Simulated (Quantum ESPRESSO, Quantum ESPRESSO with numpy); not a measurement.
# BP: Seebeck coefficient, 600 K against p-type doping, fitted and tested on a withheld row

System: BP, 1 B and 1 P in the cell, space group F-43m. Cell as run: a = 3.209, b = 3.209, c = 3.209 Å, angles 60.0, 60.0, 60.0°, 2 atoms. From the study “Carriers in BP”.

Method: DFT LDA, scalar-relativistic, plane waves, GBRV ultrasoft pseudopotentials (Quantum ESPRESSO 7.5). Settings shared by all rows: cutoff 40 Ry. Semilocal functionals usually give gaps that are too small, and light masses that are too light along with them. Without spin–orbit coupling the valence top is threefold; the coupling would split off one band and change the heavy-hole masses.

Mean of the diagonal.

Computed values, one withheld:

```tsv
p-type doping (cm⁻³)	Seebeck coefficient, 600 K (μV/K)
1.000e17	817.5
1.000e18	619.4
3.000e18	524.9
1.000e19	?
3.000e19	328.4
1.000e20	228.7
3.000e20	143.3
1.000e21	71.6
```

Q: Fit the rows given and predict the Seebeck coefficient, 600 K at p-type doping = 1.000e19 cm⁻³.

**Law.** For a non-degenerate semiconductor the Seebeck coefficient moves by (k/e) ln 10 = 198 μV/K for each decade of carriers, a straight line in log10 n. Only rows with |S| over 200 μV/K (a picked bound, near the onset of degeneracy) and past any maximum of |S| are used. In symbols, S = c0 + c1 log10 n, with Seebeck coefficient, 600 K in μV/K.

**Fit.** Least squares on 5 rows: the means are 18.5908 for log10 n and 503.78 for the value; the sums about the means are Sxx = 5.66383 and Sxy = -1112.84. So c1 = Sxy/Sxx = -196.482 and c0 = 503.78 − c1 × 18.5908 = 4156.54.

```tsv
p-type doping (cm⁻³)	log10 n	computed	fit	computed − fit
1.000e17	17	817.5	816.35	1.15
1.000e18	18	619.4	619.86	-0.46
3.000e18	18.477	524.9	526.14	-1.24
3.000e19	19.477	328.4	329.66	-1.26
1.000e20	20	228.7	226.90	1.80
```

The slope is -196 μV/K a decade, 99 % of the non-degenerate 198.

**Prediction.** At p-type doping = 1.000e19 cm⁻³, log10 n = 19, so the law predicts 423.38 μV/K. The computed value is 421.7 μV/K, 1.68 below the prediction (0.4 % of it). The row lies between fitted rows, so this is an interpolation. The miss is 1.3 times the rms residual of the fit, 1.26.

Wall times in the study that this comes from, which may hold more runs than are used here (Quantum ESPRESSO's pw.x, LDA, BP, 2 atoms, cutoff 40 Ry), all on 4 MPI ranks of Intel Xeon Platinum 8375C at 2.90GHz (Ice Lake), shared host:

| run | k-mesh | dense mesh | runs | wall time |
| --- | --- | --- | --- | --- |
| SCF | 6×6×6 | – | 1 | 1.5 s |
| SCF | 10×10×10 | – | 1 | 2.4 s |
| states at fixed density | 22×22×22 | 22×22×22 | 1 | 12 s |
| bands at fixed density | – | – | 4 | 1.8 to 4.4 s each |

Each time is that of one step. Some steps read the files of earlier runs, which need not all be listed here.

[Launcher and loader lines and one remark on files are left out of these logs.]

[Logs are printed without paths, hosts, clocks, repeated set-up lines and the standing remarks that a program may print on its own settings, such as how far it seeks lower states.]

[Hosts, paths, dates, database ids (printed as entryN), source tags and the programs' standing remarks are cut or masked in the printed files.]
